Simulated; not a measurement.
# Polarisability and absorbance of two-dimensional H2PtO2 (model structure), part 2 of 2

Wanted: the polarisability per area and the absorbance of a H2PtO2 (model structure) sheet. The cell was made here by substitution or stacking, whether or not such a phase is known.

DFT, PBE, plane-wave PAW, default files, scalar-relativistic, independent-particle optical response without local fields.

So far: Set-up; Relaxation.

### 3. Ground state and bands

The self-consistent density comes first; it also tells whether there is a gap, which decides the occupations and the need for a Drude term.

This step: DFT, PBE, plane-wave PAW, default files, scalar-relativistic, ground state.

The cell differs from the one that the last finished run ended in (c 32.034 → 18.480 Å).

Contents of input.yaml:

```yaml
crystal:
  lattice:
    - [3.6176921598, -0.174814106, 0.0]
    - [1.6351938517, 3.2317793245, 0.0]
    - [0.0, 0.0, 18.48]
  atoms:
    - { symbol: Pt, position: [0.331727042, 0.331727042, 0.5] }
    - { symbol: O, position: [0.6465844378, 0.6465844378, 0.4585694322] }
    - { symbol: O, position: [0.0168696462, 0.0168696462, 0.5414305678] }
    - { symbol: H, position: [0.6466605197, 0.6466605197, 0.4057876322] }
    - { symbol: H, position: [1.0167935643, 1.0167935643, 0.5942123678] }
kpoints:
  mp_grid: { grid: [8, 8, 1] }
  band_path:
    path:
      - [0.0, 0.0, 0.0]
      - [0.35514404, -0.35514404, 0.0]
      - [0.64485596, 0.35514404, 0.0]
      - [0.5, 0.5, 0.0]
      - [0.0, 0.0, 0.0]
    npoints: 15
scf:
  occupations: { method: fermi_dirac, width: 0.05 }
  n_extra_bands: 9
hamiltonian:
  xc: pbe
  pseudopotentials: { kind: paw }
output:
  forces: true
  stress: true
  populations: true
  write_bands: true
  write_density: true
  write_potential: true
  elf: true
  volumetric_format: npy
```

Started as:

```bash
$ dft run input.yaml --threads 4 --pin off --max-ram 8192MiB --backend cpu --events-out ev --progress --plain --runs-dir out
```

Numbers of over 12 decimals in the logs are rounded to 6 here.

What it wrote:

```text
[...]
Crystal: 5 atoms, lattice volume = 221.343 Å³
Basis set: ecut = 420 eV, 4301 PW (Γ), exchange–correlation on 50×50×250 points (8 copies of the dense FFT grid, shifted against one another)
Bands: 25, of which v1, the nominal top of the filled ones, is band 16 counted from 1 (15 counted from 0)
Symmetry: 4 space group operations
[...]
k-points: 21 of 64
[...]
SCF iter   1: F=—  HF=-13686.219882 eV  |F-HF|=—  |Δ(HF+E_count)|=         —  Δρ=6.77e-3  dr2=4.78e-2  ethr=1.77e-3  ⟨swp⟩=5.9  Hψ=2548  notcnv=0  defer=13
[...]
SCF iter   7: F=-13686.208298 eV  HF=-13686.208298 eV  |F-HF|=1.23e-7  |Δ(HF+E_count)|=   7.87e-7  Δρ=6.78e-6  dr2=4.79e-8  ethr=3.13e-10  ⟨swp⟩=14.2  Hψ=4180  notcnv=0
SCF 1 converged in 7 iterations: F = -13686.208298 eV  dr2 = 4.79e-8
[...]
NSCF: frozen V_eff on 61 k-points
WARN: The input density's exchange-correlation potential varies sharply where the density is thin. Do not read a vacuum level from v_tot or v_xc, or from such a field of the output density. On a cell that repeats whose density bears no net charge and no dipole along the vacuum's axis use v_es (v_loc + v_h of the components); under efield.dipole_correction with no amplitude use v_es + v_field, which holds any external [...]
SCF converged after 7 iterations
Free energy (F): -13686.208298 eV
[...]
Internal energy: -13686.185738 eV  (E = F + TS)
E sigma→0 (E₀):  -13686.197018 eV
Entropy (-TS):   -0.022560 eV (-4.512 meV/atom)
Fermi energy:    0.000823 eV
[...]
--- Forces (eV/Å), atoms counted from 1 ---
  atom   1  Pt    -0.00000000     0.00000000     0.00000000
  atom   2  O      0.03169138     0.01844309    -0.02681225
  atom   3  O     -0.03169138    -0.01844309     0.02681225
  atom   4  H     -0.00144372    -0.00084018     0.00883784
  atom   5  H      0.00144372     0.00084018    -0.00883784
  max |Σ_I F_I| component: 0.00e0 eV/Å
--- Stress (GPa, compression-positive) ---
        0.022764       0.009725      -0.031484
        0.009725       0.011712      -0.018322
       -0.031475      -0.018317       0.008517
  P = ⅓ Tr σ = 0.0143 GPa (0.143 kbar)
--- Band table (eV; the first three rows and the last of 21) ---
  k-point 0: bands = [... 12 lower, -2.1932, -2.1284, -1.8620, 0.3077, 0.8170, 1.3781, 1.6280, 2.5776, ... 5 higher]
  k-point 1: bands = [... 12 lower, -2.1083, -2.0321, -1.7846, 0.4540, 0.5609, 1.5140, 1.7279, 2.7771, ... 5 higher]
  k-point 2: bands = [... 12 lower, -2.0545, -1.8826, -1.8075, -0.2319, 0.8973, 1.9293, 2.2304, 3.4191, ... 5 higher]
  k-point 20: bands = [... 12 lower, -2.2336, -2.0668, -1.8925, -0.5808, 0.0834, 4.1345, 4.8942, 5.0274, ... 5 higher]
--- Löwdin populations: 5 sites ---
  site symbol       q [e]
     0     Pt     17.2418
     1      O      6.6665
     2      O      6.6665
     3      H      0.6068
     4      H      0.6068
  spilling = 0.006610 (of n_electrons = 32.000000)
```

Run time: 1.2 s. Hardware: 4 threads of AMD EPYC 9R45, shared host; peak memory 0.68 GiB; 4.3 s of CPU time.

Reading the cycles: dr2 is the Hartree energy of the density residual (eV), the measure of convergence; HF is the Harris–Foulkes estimate of the energy, which meets the free energy F at convergence.

Numbers from this step:

```
free energy         : -13686.2083 eV
Fermi energy        : 8.23e-4 eV
electrons           : 32
symmetry operations : 4
gap on the path     : 0 eV
```

There are states at the Fermi level within the smearing, so the occupations stay smeared and the carriers get a Drude term. The cell is left with forces up to 0.05 eV/Å after its relaxation.

The electronic bands at the labelled points (eV, zero at the Fermi level; # counts the bands kept):

| point | #7 | #8 | #9 | #10 | #11 | #12 | #13 | #14 |
| --- | --- | --- | --- | --- | --- | --- | --- | --- |
| Γ | -2.19 | -2.13 | -1.86 | 0.31 | 0.82 | 1.38 | 1.63 | 2.58 |
| 0.53 of the way | -1.99 | -1.93 | -1.76 | -0.52 | 0.87 | 2.29 | 2.68 | 3.92 |
| X | -2.18 | -1.87 | -1.75 | -0.61 | -0.14 | 4.92 | 4.97 | 5.40 |
| 0.47 of the way | -2.11 | -2.04 | -1.92 | -1.05 | 1.00 | 3.81 | 3.98 | 4.53 |
| A1 | -2.18 | -1.87 | -1.75 | -0.61 | -0.14 | 4.92 | 4.97 | 5.40 |
| 0.47 of the way | -2.21 | -2.02 | -1.79 | -0.47 | -0.17 | 4.42 | 5.04 | 5.21 |
| Y | -2.23 | -2.07 | -1.89 | -0.58 | 0.08 | 4.13 | 4.89 | 5.03 |
| 0.47 of the way | -1.97 | -1.86 | -1.61 | -0.08 | 0.09 | 2.17 | 2.68 | 3.76 |
| Γ | -2.19 | -2.13 | -1.86 | 0.31 | 0.82 | 1.38 | 1.63 | 2.58 |

Electrostatic potential energy in the ca plane at fractional y = 0.017, with atoms of O and H within 0.2 Å of it. With pseudopotentials it is smooth inside the atoms' cores, unlike the true potential.

Values in eV, 5 rows by 16 columns, each cell a mean:
```
  3   3   3   3   3   3   3   3  -6  -6   1   2   3   3   3   3
  3   3   3   3   3   3   3   2   1   3   2   3   3   3   3   3
  3   3   3   3   3   3   3  -2  -4   3   3   3   3   3   3   3
  3   3   3   3   3   3   3   1  -3   1   2   2   3   3   3   3
  3   3   3   3   3   3   3   3 -10 -10   0   2   3   3   3   3
```
Atoms in or near the plane, at fractional coordinates: O at (0.54, 0.02), H at (0.59, 0.02).

Valence density in the ca plane at fractional y = 0.017, with atoms of O and H within 0.2 Å of it. It is the smooth field of the valence electrons, not physical close to the nuclei.

Ten steps, logarithmic in the rise over the least value, from '0' (0.0 e/Å³) to '9' (5.8 e/Å³), each cell a mean:
```
00000000000000000000126887520000000000000000
00000000000000000001123554210000000000000000
00000000000000000012233321000000000000000000
00000000000000000012344421000000000000000000
00000000000000000012445431000000000000000000
00000000000000000012334443100000000000000000
00000000000000000001135886420000000000000000
00000000000000000000137998631000000000000000
```
Atoms in or near the plane, at fractional coordinates: O at (0.54, 0.02), H at (0.59, 0.02).

### 4. Spectrum

The spectrum is a sum over vertical transitions between filled and empty bands at the fixed density, so many empty bands are needed.

This step: DFT, PBE, plane-wave PAW, default files, scalar-relativistic, independent-particle optical response without local fields.

input.yaml, the sections that differ from step 3:

```yaml
kpoints:
  mp_grid: { grid: [11, 11, 1] }
scf:
  occupations: { method: fermi_dirac, width: 0.05 }
output:
  optics:
    e_range: [0, 12]
    de: 0.05
    sigma: 0.05
    drude_damping: 0.1
    nscf_kmesh: { grid: [16, 16, 1] }
    bands: { spectra_wanted_up_to: 12 }
# crystal, hamiltonian: as in step 3
```

What it wrote:

```text
[...]
Crystal: 5 atoms, lattice volume = 221.343 Å³
Basis set: ecut = 420 eV, 4301 PW (Γ)
Bands: 21, of which v1, the nominal top of the filled ones, is band 16 counted from 1 (15 counted from 0)
Symmetry: 4 space group operations
[...]
k-points: 36 of 121
[...]
SCF iter   1: F=—  HF=-13686.226326 eV  |F-HF|=—  |Δ(HF+E_count)|=         —  Δρ=6.79e-3  dr2=4.93e-2  ethr=1.77e-3  ⟨swp⟩=6.1  Hψ=3737  notcnv=0
[...]
SCF iter  10: F=-13686.214060 eV  HF=-13686.214060 eV  |F-HF|=7.28e-12  |Δ(HF+E_count)|=  6.55e-11  Δρ=3.43e-8  dr2=1.24e-12  ethr=1.00e-12  ⟨swp⟩=4.1  Hψ=2076  notcnv=0
SCF 1 converged in 10 iterations: F = -13686.214060 eV  dr2 = 1.24e-12
[...]
WARN: output.optics: on 15 of the rows wanted, those up to 12.000 eV, the energy-loss function is not bounded in the bands left out, and is left empty along some axis. In full: what the bands over the 57 summed would add to eps1, eps2 and the energy-loss function is held between a lower and an upper bound (14 Lanczos steps). eps1, eps2 and their loss function (loss_summed_bands) are given on every row as the summed b [...]
SCF converged after 10 iterations
Free energy (F): -13686.214060 eV
[...]
Internal energy: -13686.196981 eV  (E = F + TS)
E sigma→0 (E₀):  -13686.205520 eV
Entropy (-TS):   -0.017079 eV (-3.416 meV/atom)
Fermi energy:    0.009986 eV
[...]
--- Band table (eV; the first three rows and the last of 36) ---
  k-point 0: bands = [... 12 lower, -2.1857, -2.1166, -1.8541, 0.3121, 0.8274, 1.3807, 1.6331, 2.5482, ... 1 higher]
  k-point 1: bands = [... 12 lower, -2.1266, -2.0635, -1.8035, 0.4386, 0.6357, 1.4677, 1.6724, 2.6515, ... 1 higher]
  k-point 2: bands = [... 12 lower, -2.0702, -1.9429, -1.7594, 0.1742, 0.7449, 1.6349, 1.9110, 2.9834, ... 1 higher]
  k-point 35: bands = [... 12 lower, -2.2136, -2.0425, -1.8373, -0.5388, -0.0043, 4.2409, 4.9512, 5.0938, ... 1 higher]
```

It took 23 s on 4 threads; peak memory 2 GiB.

This step gave:

- strongest absorbance peak: 5.963 eV
- peak absorbance: 7.798 %
- bands summed: 57
- spectra valid up to: 18.06 eV
- program's estimate of the k-sum error in Im epsilon: 0.17 %
- electrons in the f-sum: 13.57

The absorbance of the free sheet has structure finer than the step of the table below, so its rows give means over 0.5 eV, whole bins alone (the curve runs from 0.3 to 12 eV). Peaks (eV: height): E ∥ x 1.45: 4.62, 4.45: 5.21, 5.95: 7.77, 7.95: 6.24, 8.95: 6.63, 10.30: 7.12, 11.50: 5.55; E ∥ y 4.30: 5.66, 4.50: 5.33, 5.95: 5.61, 7.95: 3.97, 8.95: 4.51, 10.35: 5.46, 11.45: 6.46.

The absorbance of the free sheet by photon energy; means over each step:

| photon energy (eV) | E ∥ x (%) | E ∥ y (%) |
| --- | --- | --- |
| 1.0 | 0.984 | 0.697 |
| 1.5 | 3.40 | 1.58 |
| 2.0 | 2.81 | 2.43 |
| 2.5 | 1.57 | 2.41 |
| 3.0 | 0.807 | 1.18 |
| 3.5 | 0.862 | 0.747 |
| 4.0 | 1.56 | 2.25 |
| 4.5 | 4.39 | 4.75 |
| 5.0 | 3.90 | 3.89 |
| 5.5 | 4.96 | 4.26 |
| 6.0 | 5.94 | 4.41 |
| 6.5 | 3.60 | 2.73 |
| 7.0 | 3.53 | 2.94 |
| 7.5 | 4.22 | 3.53 |
| 8.0 | 5.26 | 3.54 |
| 8.5 | 3.45 | 2.59 |
| 9.0 | 5.15 | 3.52 |
| 9.5 | 3.33 | 2.42 |
| 10.0 | 5.12 | 3.69 |
| 10.5 | 5.83 | 4.55 |
| 11.0 | 4.95 | 4.20 |
| 11.5 | 4.86 | 5.18 |

The Im polarisability per area has structure finer than the step of the table below, so its rows give means over 0.5 eV, whole bins alone (the curve runs from 0.3 to 12 eV). Peaks (eV: height): E ∥ x 1.45: 5.25, 1.70: 4.05, 4.45: 1.94, 5.95: 2.23, 8.95: 1.25, 10.30: 1.17; E ∥ y 1.45: 1.97, 1.70: 2.24, 4.30: 2.19, 4.50: 1.97, 5.95: 1.57, 10.35: 0.878, 11.45: 0.948.

Im polarisability per area against photon energy; means over each step:

| photon energy (eV) | E ∥ x (Å) | E ∥ y (Å) |
| --- | --- | --- |
| 1.0 | 1.53 | 1.13 |
| 1.5 | 3.67 | 1.65 |
| 2.0 | 2.31 | 1.96 |
| 2.5 | 1.02 | 1.57 |
| 3.0 | 0.434 | 0.650 |
| 3.5 | 0.389 | 0.337 |
| 4.0 | 0.615 | 0.895 |
| 4.5 | 1.60 | 1.75 |
| 5.0 | 1.28 | 1.27 |
| 5.5 | 1.49 | 1.27 |
| 6.0 | 1.67 | 1.22 |
| 6.5 | 0.905 | 0.678 |
| 7.0 | 0.821 | 0.680 |
| 7.5 | 0.923 | 0.766 |
| 8.0 | 1.09 | 0.721 |
| 8.5 | 0.665 | 0.493 |
| 9.0 | 0.951 | 0.639 |
| 9.5 | 0.570 | 0.410 |
| 10.0 | 0.847 | 0.602 |
| 10.5 | 0.930 | 0.716 |
| 11.0 | 0.743 | 0.626 |
| 11.5 | 0.700 | 0.750 |

Table of Re polarisability per area by photon energy:

| photon energy (eV) | E ∥ x (Å) | E ∥ y (Å) |
| --- | --- | --- |
| 0.50 | -16.6 | -24.4 |
| 0.75 | -5.57 | -9.83 |
| 1.00 | -1.31 | -4.41 |
| 1.25 | 0.844 | -1.70 |
| 1.50 | -1.04 | -0.943 |
| 1.75 | -1.38 | -0.487 |
| 2.00 | -1.46 | -0.541 |
| 2.25 | -1.19 | -0.555 |
| 2.50 | -0.794 | -0.721 |
| 2.75 | -0.387 | -0.500 |
| 3.00 | -0.161 | -0.638 |
| 3.25 | 0.324 | 0.0687 |
| 3.50 | 0.654 | 0.460 |
| 3.75 | 0.785 | 0.779 |
| 4.00 | 1.20 | 1.19 |
| 4.25 | 1.66 | 1.40 |
| 4.50 | 0.724 | 0.572 |
| 4.75 | 0.500 | 0.0828 |
| 5.00 | 0.520 | 0.0125 |
| 5.25 | 0.680 | 0.206 |
| 5.50 | 0.424 | 0.0929 |
| 5.75 | 0.598 | 0.116 |
| 6.00 | -0.543 | -0.536 |
| 6.25 | -0.281 | -0.345 |
| 6.50 | -0.187 | -0.207 |
| 6.75 | -0.0433 | -0.0283 |
| 7.00 | 0.0678 | -0.0469 |
| 7.25 | 0.177 | 0.104 |
| 7.50 | 0.175 | -0.0308 |
| 7.75 | 0.204 | -0.0471 |
| 8.00 | -0.199 | -0.176 |
| 8.25 | -0.198 | -0.101 |
| 8.50 | -0.200 | -0.177 |
| 8.75 | 0.270 | 0.151 |
| 9.00 | -0.192 | -0.0842 |
| 9.25 | -0.298 | -0.132 |
| 9.50 | -0.0116 | 0.0224 |
| 9.75 | 0.173 | 0.185 |
| 10.00 | 0.166 | 0.280 |
| 10.25 | 0.0928 | 0.209 |
| 10.50 | -0.282 | -0.0812 |
| 10.75 | -0.245 | -0.0296 |
| 11.00 | -0.139 | 0.147 |
| 11.25 | -0.221 | 0.0832 |
| 11.50 | -0.252 | -0.226 |
| 11.75 | -0.289 | -0.188 |
| 12.00 | -0.126 | -0.00615 |

### 5. Results

| Quantity | Value |
| --- | --- |
| gap on the path | 0 eV |
| strongest absorbance peak | 5.96 eV |
| peak absorbance | 7.80 % |

At this level (PBE, independent particles) the H2PtO2 sheet is metallic or nearly so and absorbs 2.0 % of green light at normal incidence (E ∥ x). In the base run the highest peak of the absorbance, the carriers’ rise at the lowest energies apart, is 7.8 % of normally incident light, at 5.96 eV (E ∥ x, up to 12 eV). The carriers' damping of 0.1 eV is typed, not computed; it shapes the response at the lowest energies. The run has no spin polarisation; magnetic order or correlation, untested here, could change the spectrum. Spin-orbit coupling is left out although heavy atoms are present. In the base run the cell is 18.5 Å high, and the in-plane polarisability is (ε − 1) times that height over 4π; a run in another cell uses its own height. The Fermi-Dirac width of 0.05 eV acts as an electron temperature of 580 K in the carriers' term.

[Logs are printed without paths, hosts, clocks, repeated set-up lines and the standing remarks that a program may print on its own settings, such as how far it seeks lower states.]

[Hosts, paths, dates, database ids (printed as entryN), source tags and the programs' standing remarks are cut or masked in the printed files.]
